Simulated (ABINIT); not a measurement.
**BN (R3m): G0W0 in ABINIT against the screening cutoff in the self-energy**

Aim: move the screening cutoff in the self-energy of a G0W0 run on BN (R3m) over a wide range.

Program: ABINIT 10.8.3. Level of theory: LDA and many-body steps on it, plane waves. Results are calculated unless marked as measured.

**1. Starting point**

It takes space group R3m (No. 160, trigonal). The conventional cell has a = 2.502 Å, b = 2.502 Å, c = 10.119 Å, α = 90.00°, β = 90.00°, γ = 120.00°. B has 3 N at 1.44 Å nearest. Nearest to N lie 3 B at 1.44 Å. Farther neighbours and most contacts between anions are not listed.

As a file:

```cif
data_structure
_symmetry_space_group_name_H-M 'P 1'
_symmetry_Int_Tables_number 1
_cell_length_a 3.6693
_cell_length_b 3.6693
_cell_length_c 3.6693
_cell_angle_alpha 39.872
_cell_angle_beta 39.872
_cell_angle_gamma 39.872
_cell_volume 18.29
loop_
_atom_site_label
_atom_site_type_symbol
_atom_site_fract_x
_atom_site_fract_y
_atom_site_fract_z
_atom_site_occupancy
B1 B 0.99967 0.99967 0.99967 1
N2 N 0.33276 0.33276 0.33276 1
```

The cell and positions are those that the Materials Project relaxed with its own functionals (PBE, PBE+U or r2SCAN), kept fixed. This is not the form that BN usually takes at ambient conditions.

**2. Screening, 6×6×6 mesh, 33 bands, screening to 176.9 eV**

This step: ABINIT 10.8.3; RPA screening on LDA, plane waves, norm-conserving pseudopotentials.

The RPA dielectric matrix is built and inverted for each q.

File run.abi:

```
acell 3*1.0 Angstrom
rprim 
  1.251121783212 0.722335498301 3.372934403305
  -1.251121783212 0.722335498301 3.372934403305
  -0.000000000000 -1.444670996678 3.372934403289
ntypat 2
znucl 5 7
natom 2
typat 1 2
xred 
  0.999671200000 0.999671200000 0.999671200000
  0.332761800000 0.332761800000 0.332761800000
pp_dirpath "pseudos"
pseudos "B.upf, N.upf"
ecut 36
ngkpt 6 6 6
nshiftk 1
shiftk 0 0 0
kptopt 1
chksymbreak 0
istwfk *1
occopt 1
irdwfk 1
optdriver 3
nband 33
ecuteps 6.5
inclvkb 2
awtr 1
symchi 1
indata_prefix "in"
outdata_prefix "out"
tmpdata_prefix "tmp"
```

On the command line:

```bash
OMP_NUM_THREADS=1 mpirun -n 4 abinit run.abi > log
```

Output:

```text
.Version 10.8.3 of ABINIT. v10.8.2 released Aug 2026.

 Symmetries : space group R3 m (#160); Bravais hR (rhombohedral)
[... echo of the input left out ...]
== DATASET  1 ==================================================================
-   mpi_nproc: 4, omp_nthreads: 1 (-1 if OMP is not activated)

--- !DatasetInfo
iteration_state: {dtset: 1, }
dimensions: {natom: 2, nkpt: 32, mband: 33, nsppol: 1, nspinor: 1, nspden: 1, mpw: 1289, }
cutoff_energies: {ecut:  36.0, pawecutdg:  -1.0, }
electrons: {nelect:   8.00000000E+00, charge:   0.00000000E+00, occopt:   1.00000000E+00, tsmear:   1.00000000E-02, }

 SCREENING: Calculation of the susceptibility and dielectric matrices

 Based on a program developped by R.W. Godby, V. Olevano, G. Onida, and L. Reining.
 Incorporated in ABINIT by V. Olevano, G.-M. Rignanese, and M. Torrent.
.Using double precision arithmetic ; gwpc =  8

[... cell and pseudopotentials left out ...]
--------------------------------------------------------------------------------

 ==== K-mesh for the wavefunctions ====
 Number of points in the irreducible wedge :    32
[... list of points left out ...]
 Together with  6 symmetry operations and time-reversal symmetry
 yields   216 points in the full Brillouin Zone.

 ==== Q-mesh for the screening function ====
 Number of points in the irreducible wedge :    32
[... list of points left out ...]
 Together with  6 symmetry operations and time-reversal symmetry
 yields   216 points in the full Brillouin Zone.

 setmesh: FFT mesh size selected  =    27x   27x   27
          total number of points  =        19683

 vcoul_init : cutoff-mode = AUXILIARY_FUNCTION
 q-points for optical limit:   1
     1)      0.000010    0.000020    0.000030

- screening: taking advantage of time-reversal symmetry
- Maximum band index for partially occupied states nbvw = 4
- Remaining bands to be divided among processors   nbcw = 29
- Number of bands treated by each node ~7

 Number of electrons calculated from density =    8.0000; Expected =    8.0000
 average of density, n =  0.064818
 r_s =    1.5443
 omega_plasma =   24.5586 [eV]

 calculating chi0 at frequencies [eV] :
  1    0.000000E+00    0.000000E+00
  2    0.000000E+00    2.455859E+01

--------------------------------------------------------------------------------
  q-point number  1        q = ( 0.000000, 0.000000, 0.000000) [r.l.u.]
--------------------------------------------------------------------------------
[... chi0 elements left out ...]
 For q-point:  0.000010 0.000020 0.000030
  dielectric constant =   3.8563
  dielectric constant without local fields =   4.2253

  Average fulfillment of the sum rule on Im[epsilon] for q-point    1 :     63.22  [%]
[... wings left out ...]
  q-point number  2        q = ( 0.166667, 0.000000, 0.000000) [r.l.u.]
--------------------------------------------------------------------------------
[... chi0 elements left out ...]
  Average fulfillment of the sum rule on Im[epsilon] for q-point    2 :     86.41  [%]

 [... 30 further q-points ...]
```

The job ended after 33 s (4 MPI ranks of Arm Neoverse V2, shared host; peak memory 0.76 GiB).

This step gave:

```
ε∞ with local fields, on this mesh, along the program's q direction : 3.856
the same without local fields                                       : 4.225
plasma frequency                                                    : 24.56 eV
plane waves in the screening matrix                                 : 97
```

Local fields lower ε∞ by 9 %.

**3. 0.7 Ha**

This step: G0W0 on LDA, plane waves, norm-conserving pseudopotentials.

Edit run.abi of step 2 so:

```diff
@@ -23,8 +23,19 @@
 irdwfk 1
-optdriver 3
+optdriver 4
 nband 33
-ecuteps 6.5
-inclvkb 2
-awtr 1
-symchi 1
+gwcalctyp 0
+ecutsigx 36
+symsigma 1
+nkptgw 3
+kptgw 
+  -0.3333333333 0.3333333333 0.0000000000
+  0.5000000000 0.5000000000 0.0000000000
+  0.0000000000 0.0000000000 0.0000000000
+bdgw 
+  3 6
+  3 6
+  3 7
+ecuteps 0.7
+irdscr 1
+ppmodel 1
 indata_prefix "in"
```

Output:

```text
.Version 10.8.3 of ABINIT. v10.8.2 released Aug 2026.

 Symmetries : space group R3 m (#160); Bravais hR (rhombohedral)
[... echo of the input left out ...]
== DATASET  1 ==================================================================
-   mpi_nproc: 4, omp_nthreads: 1 (-1 if OMP is not activated)

--- !DatasetInfo
iteration_state: {dtset: 1, }
dimensions: {natom: 2, nkpt: 32, mband: 33, nsppol: 1, nspinor: 1, nspden: 1, mpw: 1289, }
cutoff_energies: {ecut:  36.0, pawecutdg:  -1.0, }
electrons: {nelect:   8.00000000E+00, charge:   0.00000000E+00, occopt:   1.00000000E+00, tsmear:   1.00000000E-02, }

 SIGMA: Calculation of the GW corrections

 Based on a program developped by R.W. Godby, V. Olevano, G. Onida, and L. Reining.
 Incorporated in ABINIT by V. Olevano, G.-M. Rignanese, and M. Torrent.
.Using double precision arithmetic ; gwpc =  8

[... cell and pseudopotentials left out ...]
--------------------------------------------------------------------------------

 ==== K-mesh for the wavefunctions ====
 Number of points in the irreducible wedge :    32
[... list of points left out ...]
 Together with  6 symmetry operations and time-reversal symmetry
 yields   216 points in the full Brillouin Zone.

 ==== Q-mesh for screening function ====
 Number of points in the irreducible wedge :    32
[... list of points left out ...]
 Together with  6 symmetry operations and time-reversal symmetry
 yields   216 points in the full Brillouin Zone.

 vcoul_init : cutoff-mode = AUXILIARY_FUNCTION
 q-points for optical limit:   1
     1)      0.000010    0.000020    0.000030
 setmesh: FFT mesh size selected  =    40x   40x   40
          total number of points  =        64000

 Number of electrons calculated from density =    8.0000; Expected =    8.0000
 average of density, n =  0.064818
 r_s =    1.5443
 omega_plasma =   24.5586 [eV]

 === KS Band Gaps ===
  >>>> For spin  1
   Minimum direct gap =   4.5877 [eV], located at k-point      :  -0.3333  0.3333  0.0000
   Fundamental gap    =   4.1319 [eV], Top of valence bands at :  -0.3333  0.3333  0.0000
                                       Bottom of conduction at :   0.5000  0.5000  0.0000
 SIGMA fundamental parameters:
 PLASMON POLE MODEL  1
 number of plane-waves for SigmaX                 1259
 number of plane-waves for SigmaC and W              3
 number of plane-waves for wavefunctions          1259
 number of bands                                    33
 number of independent spin polarizations            1
 number of spinorial components                      1
 number of k-points in IBZ                          32
 number of q-points in IBZ                          32
 number of symmetry operations                       6
 number of k-points in BZ                          216
 number of q-points in BZ                          216
 number of frequencies for dSigma/dE                 9
 frequency step for dSigma/dE [eV]                0.25
 number of omega for Sigma on real axis              0
 max omega for Sigma on real axis  [eV]           0.00
 zcut for avoiding poles [eV]                     0.10

 EPSILON^-1 parameters (SCR file):
 dimension of the eps^-1 matrix on file             97
 dimension of the eps^-1 matrix used                 3
 number of plane-waves for wavefunctions          1259
 number of bands                                    33
 number of q-points in IBZ                          32
 number of frequencies                               2
 number of real frequencies                          1
 number of imag frequencies                          1

 matrix elements of self-energy operator (all in [eV])

 Perturbative Calculation

--- !SelfEnergy_ee
iteration_state: {dtset: 1, }
kpoint     : [  -0.333,    0.333,    0.000, ]
spin       : 1
KS_gap     :    4.588
QP_gap     :    7.488
Delta_QP_KS:    2.900
data: !SigmaeeData |
     Band     E0 <VxcDFT>   SigX SigC(E0)      Z dSigC/dE  Sig(E)    E-E0       E
        3  -4.648 -15.963 -22.788   4.158   0.834  -0.200 -18.186  -2.223  -6.871
        4   2.395 -16.410 -19.886   2.565   0.861  -0.162 -17.194  -0.785   1.611
        5   6.983 -11.164  -5.695  -3.025   0.866  -0.155  -9.048   2.116   9.099
        6  14.468  -9.591  -3.736  -3.749   0.859  -0.164  -7.782   1.809  16.277

--- !SelfEnergy_ee
iteration_state: {dtset: 1, }
kpoint     : [   0.500,    0.500,    0.000, ]
spin       : 1
KS_gap     :    5.326
QP_gap     :    8.020
Delta_QP_KS:    2.694
data: !SigmaeeData |
     Band     E0 <VxcDFT>   SigX SigC(E0)      Z dSigC/dE  Sig(E)    E-E0       E
        3  -1.762 -17.243 -22.808   3.694   0.849  -0.178 -18.830  -1.588  -3.350
        4   1.201 -15.176 -19.036   2.810   0.856  -0.168 -16.076  -0.900   0.301
[...]
--- !SelfEnergy_ee
iteration_state: {dtset: 1, }
kpoint     : [   0.000,    0.000,    0.000, ]
spin       : 1
KS_gap     :    6.183
QP_gap     :    8.664
Delta_QP_KS:    2.481
data: !SigmaeeData |
     Band     E0 <VxcDFT>   SigX SigC(E0)      Z dSigC/dE  Sig(E)    E-E0       E
[...]
5   7.279  -8.999  -4.376  -3.240   0.872  -0.146  -7.792   1.207   8.486
        6  14.067 -14.384  -7.395  -3.619   0.863  -0.159 -11.475   2.909  16.975
        7  14.067 -14.384  -7.395  -3.619   0.863  -0.159 -11.475   2.909  16.975

== END DATASET(S) ==============================================================
================================================================================

 -outvars: echo values of variables after computation  --------
           etotal      0.0000000000E+00
            nband          33
             nkpt          32
          spgroup         160
 [... the other variables as echoed above ...]

 Calculation completed.
```

It took 4.2 s on 4 MPI ranks; peak memory 0.42 GiB.

This step gave:

```
G0W0 gap on the points computed              : 6.71 eV
starting gap on the mesh                     : 4.132 eV
k of the valence top                         : -0.3333, 0.3333, 0
k of the conduction bottom                   : 0.5, 0.5, 0
Z at the valence top                         : 0.861
Z at the conduction bottom                   : 0.869
least direct G0W0 gap on the computed points : 7.488 eV
```

**4. 1.3 Ha**

Edit run.abi of step 3 so:

```diff
@@ -37,3 +37,3 @@
   3 7
-ecuteps 0.7
+ecuteps 1.3
 irdscr 1
```

Output:

```text
.Version 10.8.3 of ABINIT. v10.8.2 released Aug 2026.

 Symmetries : space group R3 m (#160); Bravais hR (rhombohedral)
[... echo of the input left out ...]
== DATASET  1 ==================================================================
-   mpi_nproc: 4, omp_nthreads: 1 (-1 if OMP is not activated)

--- !DatasetInfo
iteration_state: {dtset: 1, }
dimensions: {natom: 2, nkpt: 32, mband: 33, nsppol: 1, nspinor: 1, nspden: 1, mpw: 1289, }
cutoff_energies: {ecut:  36.0, pawecutdg:  -1.0, }
electrons: {nelect:   8.00000000E+00, charge:   0.00000000E+00, occopt:   1.00000000E+00, tsmear:   1.00000000E-02, }

 SIGMA: Calculation of the GW corrections

 Based on a program developped by R.W. Godby, V. Olevano, G. Onida, and L. Reining.
 Incorporated in ABINIT by V. Olevano, G.-M. Rignanese, and M. Torrent.
.Using double precision arithmetic ; gwpc =  8

[... cell and pseudopotentials left out ...]
--------------------------------------------------------------------------------

 ==== K-mesh for the wavefunctions ====
 Number of points in the irreducible wedge :    32
[... list of points left out ...]
 Together with  6 symmetry operations and time-reversal symmetry
 yields   216 points in the full Brillouin Zone.

 ==== Q-mesh for screening function ====
 Number of points in the irreducible wedge :    32
[... list of points left out ...]
 Together with  6 symmetry operations and time-reversal symmetry
 yields   216 points in the full Brillouin Zone.

 vcoul_init : cutoff-mode = AUXILIARY_FUNCTION
 q-points for optical limit:   1
     1)      0.000010    0.000020    0.000030
 setmesh: FFT mesh size selected  =    40x   40x   40
          total number of points  =        64000

 Number of electrons calculated from density =    8.0000; Expected =    8.0000
[...]
number of plane-waves for wavefunctions          1259
 number of bands                                    33
 number of q-points in IBZ                          32
 number of frequencies                               2
 number of real frequencies                          1
 number of imag frequencies                          1

 matrix elements of self-energy operator (all in [eV])

 Perturbative Calculation

--- !SelfEnergy_ee
iteration_state: {dtset: 1, }
kpoint     : [  -0.333,    0.333,    0.000, ]
spin       : 1
KS_gap     :    4.588
QP_gap     :    6.951
Delta_QP_KS:    2.363
data: !SigmaeeData |
     Band     E0 <VxcDFT>   SigX SigC(E0)      Z dSigC/dE  Sig(E)    E-E0       E
        3  -4.648 -15.963 -22.788   4.465   0.815  -0.228 -17.885  -1.922  -6.570
        4   2.395 -16.410 -19.886   2.657   0.843  -0.186 -17.101  -0.692   1.704
        5   6.983 -11.164  -5.695  -3.497   0.848  -0.180  -9.493   1.671   8.654
[...]
--- !SelfEnergy_ee
iteration_state: {dtset: 1, }
kpoint     : [   0.500,    0.500,    0.000, ]
spin       : 1
KS_gap     :    5.326
QP_gap     :    7.609
Delta_QP_KS:    2.283
data: !SigmaeeData |
     Band     E0 <VxcDFT>   SigX SigC(E0)      Z dSigC/dE  Sig(E)    E-E0       E
[...]
--- !SelfEnergy_ee
iteration_state: {dtset: 1, }
kpoint     : [   0.000,    0.000,    0.000, ]
spin       : 1
KS_gap     :    6.183
QP_gap     :    7.939
Delta_QP_KS:    1.755
data: !SigmaeeData |
     Band     E0 <VxcDFT>   SigX SigC(E0)      Z dSigC/dE  Sig(E)    E-E0       E
[...]
6  14.067 -14.384  -7.395  -3.870   0.852  -0.174 -11.727   2.657  16.724
        7  14.067 -14.384  -7.395  -3.870   0.852  -0.174 -11.727   2.657  16.724

== END DATASET(S) ==============================================================
================================================================================

 -outvars: echo values of variables after computation  --------
           etotal      0.0000000000E+00
            nband          33
             nkpt          32
          spgroup         160
 [... the other variables as echoed above ...]

 Calculation completed.
```

Run time: 4 s. Hardware: 4 MPI ranks; peak memory 0.45 GiB; 16 s of CPU time.

Numbers from this step:

* G0W0 gap on the points computed: 6.252 eV
* starting gap on the mesh: 4.132 eV
* k of the valence top: -0.3333, 0.3333, 0
* k of the conduction bottom: 0.5, 0.5, 0
* Z at the valence top: 0.843
* Z at the conduction bottom: 0.853
* least direct G0W0 gap on the computed points: 6.95 eV

**5. 2.3 Ha**

The self-energy is evaluated for the states that the input lists, and the levels follow from it, in one-shot runs by the linearised quasiparticle equation.

Edit run.abi of step 4 so:

```diff
@@ -37,3 +37,3 @@
   3 7
-ecuteps 1.3
+ecuteps 2.3
 irdscr 1
```

Output:

```text
.Version 10.8.3 of ABINIT. v10.8.2 released Aug 2026.

 Symmetries : space group R3 m (#160); Bravais hR (rhombohedral)
[... echo of the input left out ...]
== DATASET  1 ==================================================================
-   mpi_nproc: 4, omp_nthreads: 1 (-1 if OMP is not activated)

--- !DatasetInfo
iteration_state: {dtset: 1, }
dimensions: {natom: 2, nkpt: 32, mband: 33, nsppol: 1, nspinor: 1, nspden: 1, mpw: 1289, }
cutoff_energies: {ecut:  36.0, pawecutdg:  -1.0, }
[...]
Band     E0 <VxcDFT>   SigX SigC(E0)      Z dSigC/dE  Sig(E)    E-E0       E
[...]
6  14.067 -14.384  -7.395  -4.394   0.834  -0.199 -12.219   2.165  16.232
        7  14.067 -14.384  -7.395  -4.394   0.834  -0.199 -12.219   2.165  16.232

== END DATASET(S) ==============================================================
================================================================================

 -outvars: echo values of variables after computation  --------
           etotal      0.0000000000E+00
            nband          33
             nkpt          32
          spgroup         160
 [... the other variables as echoed above ...]

 Calculation completed.
```

Wall time 4.1 s (4 MPI ranks); peak memory 0.46 GiB.

Numbers from this step:

* G0W0 gap on the points computed: 5.829 eV
* starting gap on the mesh: 4.132 eV
* k of the valence top: -0.3333, 0.3333, 0
* k of the conduction bottom: 0.5, 0.5, 0
* least direct G0W0 gap on the computed points: 6.379 eV

The gap on the mesh goes from 4.13 eV to 5.83 eV, a correction of +1.70 eV.

(Part 1 of 2 ends here.)

[Paths, hosts, dates, memory and timing lines, banners, echoed tables and standing remarks are left out of the program output.]

[Logs are printed without paths, hosts, clocks, repeated set-up lines and the standing remarks that a program may print on its own settings, such as how far it seeks lower states.]

[Runs of the session that timed out or met a known fault of the program may be left out.]

[Hosts, paths, dates, database ids (printed as entryN), source tags and the programs' standing remarks are cut or masked in the printed files.]

[G0W0 gaps are taken among the corrected bands and points alone; a level outside them can change the order at an edge.]

[Where the unnamed code stands beside ABINIT at settings called matched, ABINIT's density can come from a denser mesh and the files from another edition; pairs whose starting gaps differed by over 0.03 eV were left out, so agreement reads better than it is.]
